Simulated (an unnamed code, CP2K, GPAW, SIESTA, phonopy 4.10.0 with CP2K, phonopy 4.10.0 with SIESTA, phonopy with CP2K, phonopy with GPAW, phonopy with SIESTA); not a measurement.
# GaAs (F-43m): modes at Γ in several programs, part 3 of 3

Is this structure of GaAs (F-43m) stable at the zone centre, and do the programs agree?

unnamed code; DFT LDA, scalar-relativistic, plane waves, PAW (first level; the others are named where they enter).

So far, highest optical zone-centre mode (no LO-TO term) (cm⁻¹): step 5 (reference phonons by linear response, LDA) 269; step 7 (force constants by phonopy, GPAW LDA) 280.

## (11) From forces to phonons, SIESTA LDA DZP (own cell)

Level of this step: DFT LDA, numerical atomic orbitals (DZP), PseudoDojo norm-conserving pseudopotentials converted to PSML (phonopy 4.10.0 with SIESTA).

The input, phonons.py:

```python
import numpy as np
import phonopy

ph = phonopy.load('phonopy_disp.yaml', produce_fc=False, is_nac=False)
f = np.load('forces.npy')
ph.forces = f - f.mean(axis=1, keepdims=True)
ph.produce_force_constants()
ph.symmetrize_force_constants()
ph.run_qpoints([[0, 0, 0]])
print('THz', np.round(ph.qpoints.frequencies[0], 3))
ph.set_irreps([0, 0, 0], degeneracy_tolerance=0.05)
ph.show_irreps()
```

Started as:

```bash
$ python phonons.py
```

The program printed:

```text
THz [-0.    -0.     0.     8.558  8.558  8.558]

-------------------------------
  Irreducible representations
-------------------------------
q-point: [0. 0. 0.]
Point group: -43m
Point group at q-point: -43m

Original rotation matrices:

     1         2         3         4         5         6
 --------  --------  --------  --------  --------  --------
  1  0  0  -1 -1 -1   0  1  0   0  0  1   0  0  1   1  0  0
  0  1  0   0  0  1   1  0  0  -1 -1 -1  -1 -1 -1   0  1  0
  0  0  1   1  0  0  -1 -1 -1   0  1  0   1  0  0  -1 -1 -1

     7         8         9        10        11        12
 --------  --------  --------  --------  --------  --------
 -1 -1 -1   0  1  0   0  0  1   1  0  0  -1 -1 -1   0  1  0
  0  0  1   1  0  0   0  1  0   0  0  1   1  0  0  -1 -1 -1
  0  1  0   0  0  1  -1 -1 -1   0  1  0   0  0  1   1  0  0

    13        14        15        16        17        18
 --------  --------  --------  --------  --------  --------
  1  0  0  -1 -1 -1   0  1  0   0  0  1  -1 -1 -1   0  1  0
 -1 -1 -1   0  1  0   0  0  1   1  0  0   0  1  0   0  0  1
  0  1  0   0  0  1   1  0  0  -1 -1 -1   1  0  0  -1 -1 -1

    19        20        21        22        23        24
 --------  --------  --------  --------  --------  --------
  0  0  1   1  0  0   0  1  0   0  0  1   1  0  0  -1 -1 -1
  1  0  0  -1 -1 -1  -1 -1 -1   0  1  0   0  0  1   1  0  0
  0  1  0   0  0  1   0  0  1   1  0  0  -1 -1 -1   0  1  0

Transformation matrix:

-0.500  0.000 -0.500
 0.000  0.500  0.500
 0.500  0.500  0.000

Rotation matrices after transformation matrix:

     E        S4        C2        S4        C2        sgd
 --------  --------  --------  --------  --------  --------
  1  0  0   0  1  0  -1  0  0   0 -1  0   1  0  0   0  1  0
  0  1  0  -1  0  0   0 -1  0   1  0  0   0 -1  0   1  0  0
  0  0  1   0  0 -1   0  0  1   0  0 -1   0  0 -1   0  0  1

    C2        sgd       C3        sgd       C3        S4
 --------  --------  --------  --------  --------  --------
 -1  0  0   0 -1  0   0  0  1   0  0 -1   0  0  1   0  0 -1
  0  1  0  -1  0  0   1  0  0   0  1  0  -1  0  0   0 -1  0
  0  0 -1   0  0  1   0  1  0  -1  0  0   0 -1  0   1  0  0

    C3        sgd       C3        S4        C3        S4
 --------  --------  --------  --------  --------  --------
  0  0 -1   0  0  1   0  0 -1   0  0  1   0  1  0  -1  0  0
  1  0  0   0  1  0  -1  0  0   0 -1  0   0  0  1   0  0 -1
  0 -1  0   1  0  0   0  1  0  -1  0  0   1  0  0   0  1  0

    C3        sgd       C3        sgd       C3        S4
 --------  --------  --------  --------  --------  --------
  0 -1  0   1  0  0   0 -1  0   1  0  0   0  1  0  -1  0  0
  0  0  1   0  0 -1   0  0 -1   0  0  1   0  0 -1   0  0  1
 -1  0  0   0 -1  0   1  0  0   0  1  0  -1  0  0   0 -1  0

Character table:

  1 (  -0.000): T2
    ( 3,   0.0) ( 1, 180.0) ( 1, 180.0) ( 1, 180.0) ( 1, 180.0) ( 1,   0.0)
    ( 1, 180.0) ( 1,   0.0) ( 0,   0.0) ( 1,   0.0) ( 0,   0.0) ( 1, 180.0)
    ( 0,   0.0) ( 1,   0.0) ( 0,   0.0) ( 1, 180.0) ( 0,   0.0) ( 1, 180.0)
    ( 0,   0.0) ( 1,   0.0) ( 0,   0.0) ( 1,   0.0) ( 0,   0.0) ( 1, 180.0)

  4 (   8.558): T2
    ( 3,   0.0) ( 1, 180.0) ( 1, 180.0) ( 1, 180.0) ( 1, 180.0) ( 1,   0.0)
    ( 1, 180.0) ( 1,   0.0) ( 0,   0.0) ( 1,   0.0) ( 0,   0.0) ( 1, 180.0)
    ( 0,   0.0) ( 1,   0.0) ( 0,   0.0) ( 1, 180.0) ( 0,   0.0) ( 1, 180.0)
    ( 0,   0.0) ( 1,   0.0) ( 0,   0.0) ( 1,   0.0) ( 0,   0.0) ( 1, 180.0)
```

Numbers from this step:

```yaml
highest_optical_zone_centre_mode_no_lo_to_term: 285.5 cm⁻¹
lowest_optical_zone_centre_mode: 285.5 cm⁻¹
```

No LO-TO term; unit eigenvectors of the mass-weighted matrix. The modes at Γ (shares of kinetic energy by element, %):

```
mode  frequency (cm⁻¹)  symmetry  Ga %  As %
   1               0.0        T2    48    52
   2               0.0        T2    48    52
   3               0.0        T2    48    52
   4             285.5        T2    52    48
   5             285.5        T2    52    48
   6             285.5        T2    52    48
```

The highest optical mode goes from 269 cm⁻¹ in the first level to 285 cm⁻¹, in a cell 1.8 % larger.

## (12) The two compared: unnamed-code LDA and SIESTA LDA DZP (own cell)

Worked out from the results:

```
root-mean-square difference : 16.8 cm⁻¹
largest difference          : 16.8 cm⁻¹
```

Optical modes, paired by symmetry label. Frequencies side by side, by row:

```
q (reciprocal lattice)  mode  unnamed LDA (cm⁻¹)  SIESTA LDA DZP (own cell) (cm⁻¹)
                 0 0 0     4              268.7                             285.5
                 0 0 0     5              268.7                             285.5
                 0 0 0     6              268.7                             285.5
```

The largest difference on the solved modes is 16.8 cm⁻¹, 6.3 % of the first level's highest frequency, on a mode that goes from 269 to 286 cm⁻¹.

## (13) Forces on displaced atoms, CP2K LDA DZVP-MOLOPT-SR-GTH

Gaussian orbitals (DZVP-MOLOPT-SR-GTH) carry the states and a plane-wave grid the density; both limit the forces.

This step: DFT LDA, Gaussian and plane waves, DZVP-MOLOPT-SR-GTH basis, GTH pseudopotentials (CP2K 2026.2).

The input, forces.py:

```python
import os
import numpy as np
from ase.io import read, write
from ase.units import Rydberg
from ase.calculators.cp2k import CP2K
from glob import glob

INP = '''&FORCE_EVAL
 &DFT
  &XC
   &XC_FUNCTIONAL PADE
   &END
  &END
  &MGRID
   REL_CUTOFF 60
  &END
  &QS
   EPS_DEFAULT 1E-12
  &END
  &KPOINTS
   SCHEME MONKHORST-PACK 12 12 12
   GAMMA_CENTERED T
  &END
  &SCF
   EPS_SCF 2E-8
   SCF_GUESS ATOMIC
   ADDED_MOS 8
   &DIAGONALIZATION
   &END
   &MIXING
    METHOD BROYDEN_MIXING
    ALPHA 0.2
    NBUFFER 10
   &END
   &SMEAR
    METHOD FERMI_DIRAC
    ELECTRONIC_TEMPERATURE 300
   &END
  &END
 &END
&END'''

def calculator(label):
    return CP2K(command='mpirun -n 4 cp2k.psmp -s', label=label, xc=None, basis_set='DZVP-MOLOPT-SR-GTH', basis_set_file='BASIS_MOLOPT',
                potential_file='GTH_POTENTIALS', pseudo_potential='GTH-PADE', cutoff=1200 * Rydberg, max_scf=200,
                stress_tensor=False, print_level='MEDIUM', inp=INP)

forces = []
for name in sorted(glob('POSCAR-*')):
    atoms = read(name, format='vasp')
    atoms.calc = calculator(name.replace('POSCAR', 'disp'))
    forces.append(atoms.get_forces())
    print(name, 'energy', round(atoms.get_potential_energy(), 6), 'eV  largest force', round(float(abs(forces[-1]).max()), 5), 'eV/A', flush=True)
    atoms.calc.close()
np.save('forces.npy', np.array(forces))
```

The input, POSCAR:

```
Ga As
 1.0000000000000000
    -2.8015501434180052    0.0000000000000000    2.8015501434180052
    -0.0000000000000000    2.8015501434180052    2.8015501434180052
    -2.8015501434180052    2.8015501434180052    0.0000000000000000
 Ga  As 
   1   1
Direct
 -0.0000000000000000 -0.0000000000000000  0.0000000000000000
  0.2500000000000000  0.2500000000000000  0.2499999999999999
```

The input, displace.py:

```python
import phonopy
from phonopy.interface.calculator import read_crystal_structure, write_supercells_with_displacements

cell, info = read_crystal_structure('POSCAR', interface_mode='vasp')
ph = phonopy.Phonopy(cell, supercell_matrix=[1, 1, 1], primitive_matrix='P')
ph.generate_displacements(distance=0.01)
write_supercells_with_displacements('vasp', ph.supercell, ph.supercells_with_displacements)
ph.save('phonopy_disp.yaml')
print(len(ph.supercells_with_displacements), 'displaced supercells of', len(ph.supercell), 'atoms')
```

Started as:

```bash
$ python displace.py
$ python forces.py
```

The program printed:

```text
POSCAR-001 energy -2202.266333 eV  largest force 0.07142 eV/A
POSCAR-002 energy -2202.266332 eV  largest force 0.07142 eV/A
```

Numbers from this step:

* net force left over, by displaced cell: 8.00e-5, 0 eV/Å

The largest force component is 0.071 eV/Å.

## (14) From forces to phonons, CP2K LDA DZVP-MOLOPT-SR-GTH

phonons.py is that of step 11.

Started as:

```bash
$ python phonons.py
```

The program printed:

```text
THz [-0.    -0.     0.     8.266  8.266  8.266]

-------------------------------
  Irreducible representations
-------------------------------
q-point: [0. 0. 0.]
Point group: -43m
Point group at q-point: -43m

Original rotation matrices:

     1         2         3         4         5         6
 --------  --------  --------  --------  --------  --------
  1  0  0  -1 -1 -1   0  1  0   0  0  1   0  0  1   1  0  0
  0  1  0   0  0  1   1  0  0  -1 -1 -1  -1 -1 -1   0  1  0
  0  0  1   1  0  0  -1 -1 -1   0  1  0   1  0  0  -1 -1 -1

     7         8         9        10        11        12
 --------  --------  --------  --------  --------  --------
[...]
13        14        15        16        17        18
 --------  --------  --------  --------  --------  --------
[...]
19        20        21        22        23        24
[...]
Transformation matrix:

-0.500  0.000 -0.500
 0.000  0.500  0.500
 0.500  0.500  0.000

Rotation matrices after transformation matrix:

     E        S4        C2        S4        C2        sgd
[...]
C2        sgd       C3        sgd       C3        S4
[...]
C3        sgd       C3        S4        C3        S4
 --------  --------  --------  --------  --------  --------
[...]
C3        sgd       C3        sgd       C3        S4
 --------  --------  --------  --------  --------  --------
[...]
0  0  1   0  0 -1   0  0 -1   0  0  1   0  0 -1   0  0  1
 -1  0  0   0 -1  0   1  0  0   0  1  0  -1  0  0   0 -1  0

Character table:

  1 (  -0.000): T2
    ( 3,   0.0) ( 1, 180.0) ( 1, 180.0) ( 1, 180.0) ( 1, 180.0) ( 1,   0.0)
    ( 1, 180.0) ( 1,   0.0) ( 0,   0.0) ( 1,   0.0) ( 0,   0.0) ( 1, 180.0)
    ( 0,   0.0) ( 1,   0.0) ( 0,   0.0) ( 1, 180.0) ( 0,   0.0) ( 1, 180.0)
[...]
4 (   8.266): T2
[...]
( 0,   0.0) ( 1,   0.0) ( 0,   0.0) ( 1, 180.0) ( 0,   0.0) ( 1, 180.0)
    ( 0,   0.0) ( 1,   0.0) ( 0,   0.0) ( 1,   0.0) ( 0,   0.0) ( 1, 180.0)
```

Worked out from the results:

```
highest optical zone-centre mode (no LO-TO term) : 275.7 cm⁻¹
lowest optical zone-centre mode                  : 275.7 cm⁻¹
```

No LO-TO term; unit eigenvectors of the mass-weighted matrix. The modes at Γ (shares of kinetic energy by element, %):

```
mode  frequency (cm⁻¹)  symmetry  Ga %  As %
   1               0.0        T2    48    52
   2               0.0        T2    48    52
   3               0.0        T2    48    52
   4             275.7        T2    52    48
   5             275.7        T2    52    48
   6             275.7        T2    52    48
```

The highest optical mode goes from 269 cm⁻¹ in the first level to 276 cm⁻¹ in the same cell.

## (15) The two compared: unnamed-code LDA and CP2K LDA DZVP-MOLOPT-SR-GTH 1200

Worked out from the results:

```
root-mean-square difference : 7 cm⁻¹
largest difference          : 7 cm⁻¹
```

Optical modes, paired by symmetry label. Frequencies side by side, by row:

```
q (reciprocal lattice)  mode  unnamed LDA (cm⁻¹)  CP2K LDA DZVP-MOLOPT-SR-GTH 1200 (cm⁻¹)
                 0 0 0     4              268.7                                    275.7
                 0 0 0     5              268.7                                    275.7
                 0 0 0     6              268.7                                    275.7
```

The largest difference on the solved modes is 7.0 cm⁻¹, 2.6 % of the first level's highest frequency, on a mode that goes from 269 to 276 cm⁻¹.

## (16) The ladder

Results are set side by side.

Optical modes at the zone centre, no LO-TO term. Levels:

```
                           level  volume (Å³/atom)  highest (cm⁻¹)  median (cm⁻¹)  lowest optical (cm⁻¹)  imaginary modes  CPU time (s)
                     unnamed LDA             21.99           268.7          268.7                  268.7                0           199
                    GPAW LDA 400             21.99           279.5          279.5                  279.5                0             -
       SIESTA LDA DZP (own cell)             22.38           285.5          285.5                  285.5                0             -
CP2K LDA DZVP-MOLOPT-SR-GTH 1200             21.99           275.7          275.7                  275.7                0             -
```

The highest mode spans 268.7 to 285.5 cm⁻¹ over the rows.

## (17) Results

| Property | Result |
| --- | --- |
| space group after relaxation | F-43m |
| volume per atom | 22.0 Å³ |
| gap on the k-mesh | 0.487 eV |
| highest and lowest optical mode, unnamed-code LDA | 269 and 269 cm⁻¹ |
| highest and lowest optical mode, GPAW LDA 400 | 280 and 280 cm⁻¹ |
| highest and lowest optical mode, SIESTA LDA DZP (own cell) | 286 and 286 cm⁻¹ |
| highest and lowest optical mode, CP2K LDA DZVP-MOLOPT-SR-GTH 1200 | 276 and 276 cm⁻¹ |
| highest optical zone-centre mode (no LO-TO term) (first level) | 268.7 cm⁻¹ |

What this shows: With unnamed-code LDA the optical modes of GaAs at the zone centre lie at 269 cm⁻¹, so it is stable at Γ. Without the LO-TO term the highest polar mode is the transverse one. In the first level's cell, CP2K LDA DZVP-MOLOPT-SR-GTH 1200 misses unnamed-code LDA by 2.6 %, and GPAW LDA 400, the farthest, misses it by 4.0 % of its highest frequency (root mean square). Each in its own relaxed cell, SIESTA LDA DZP misses unnamed-code LDA by 6.3 % of its highest frequency (root mean square). Of the further levels GPAW LDA 400 and CP2K LDA DZVP-MOLOPT-SR-GTH 1200 stand closest, 1.4 % apart by the same measure, nearer to each other than either is to the first; both take finite shifts, while the first is linear response. The unnamed code's log warns that its response is not converged in the k mesh. No row of the table has an imaginary mode at the zone centre; other wavevectors were not solved. No LO-TO term was added to the displaced-cell results, so polar modes near Γ lack their splitting. These are harmonic frequencies at zero temperature: anharmonic shifts and linewidths and thermal expansion are left out. The unnamed code's log warns that force constants on this k mesh are to be taken as unconverged.

Comparison with the measured values:

| quantity | measured | LDA | LDA PseudoDojo norm-conserving, SIESTA |
| --- | --- | --- | --- |
| lattice constant a (Å) | 5.653 | 5.603 (-0.9 %) | 5.636 (-0.3 %) |
| band gap (direct gap) (eV) | 1.412 | 0.49 (-0.92 eV) | - |

Measured values from pmc:9457441 (2022) and arxiv:0805.2212 (2008).

How well it matches: The lattice constant a is off by -0.9 % at LDA: fair agreement. Of the levels listed, nearest comes LDA PseudoDojo norm-conserving, SIESTA (-0.3 %). The band gap is off by -0.92 eV: a clear miss. Local and semilocal functionals usually give gaps below the measured ones. Zero-point and thermal motion shift the measured gap. The grades are ours: good and fair within 0.7 and 1.5 % for the lattice constant a. For lattice constants the calculation has a static lattice, without zero-point motion or thermal expansion. Limits of convergence are named above.

[Host names and launcher messages were left out of these logs when they were recorded.]

[Logs are printed without paths, hosts, clocks, repeated set-up lines and the standing remarks that a program may print on its own settings, such as how far it seeks lower states.]

[Hosts, paths, dates, database ids (printed as entryN), source tags and the programs' standing remarks are cut or masked in the printed files.]
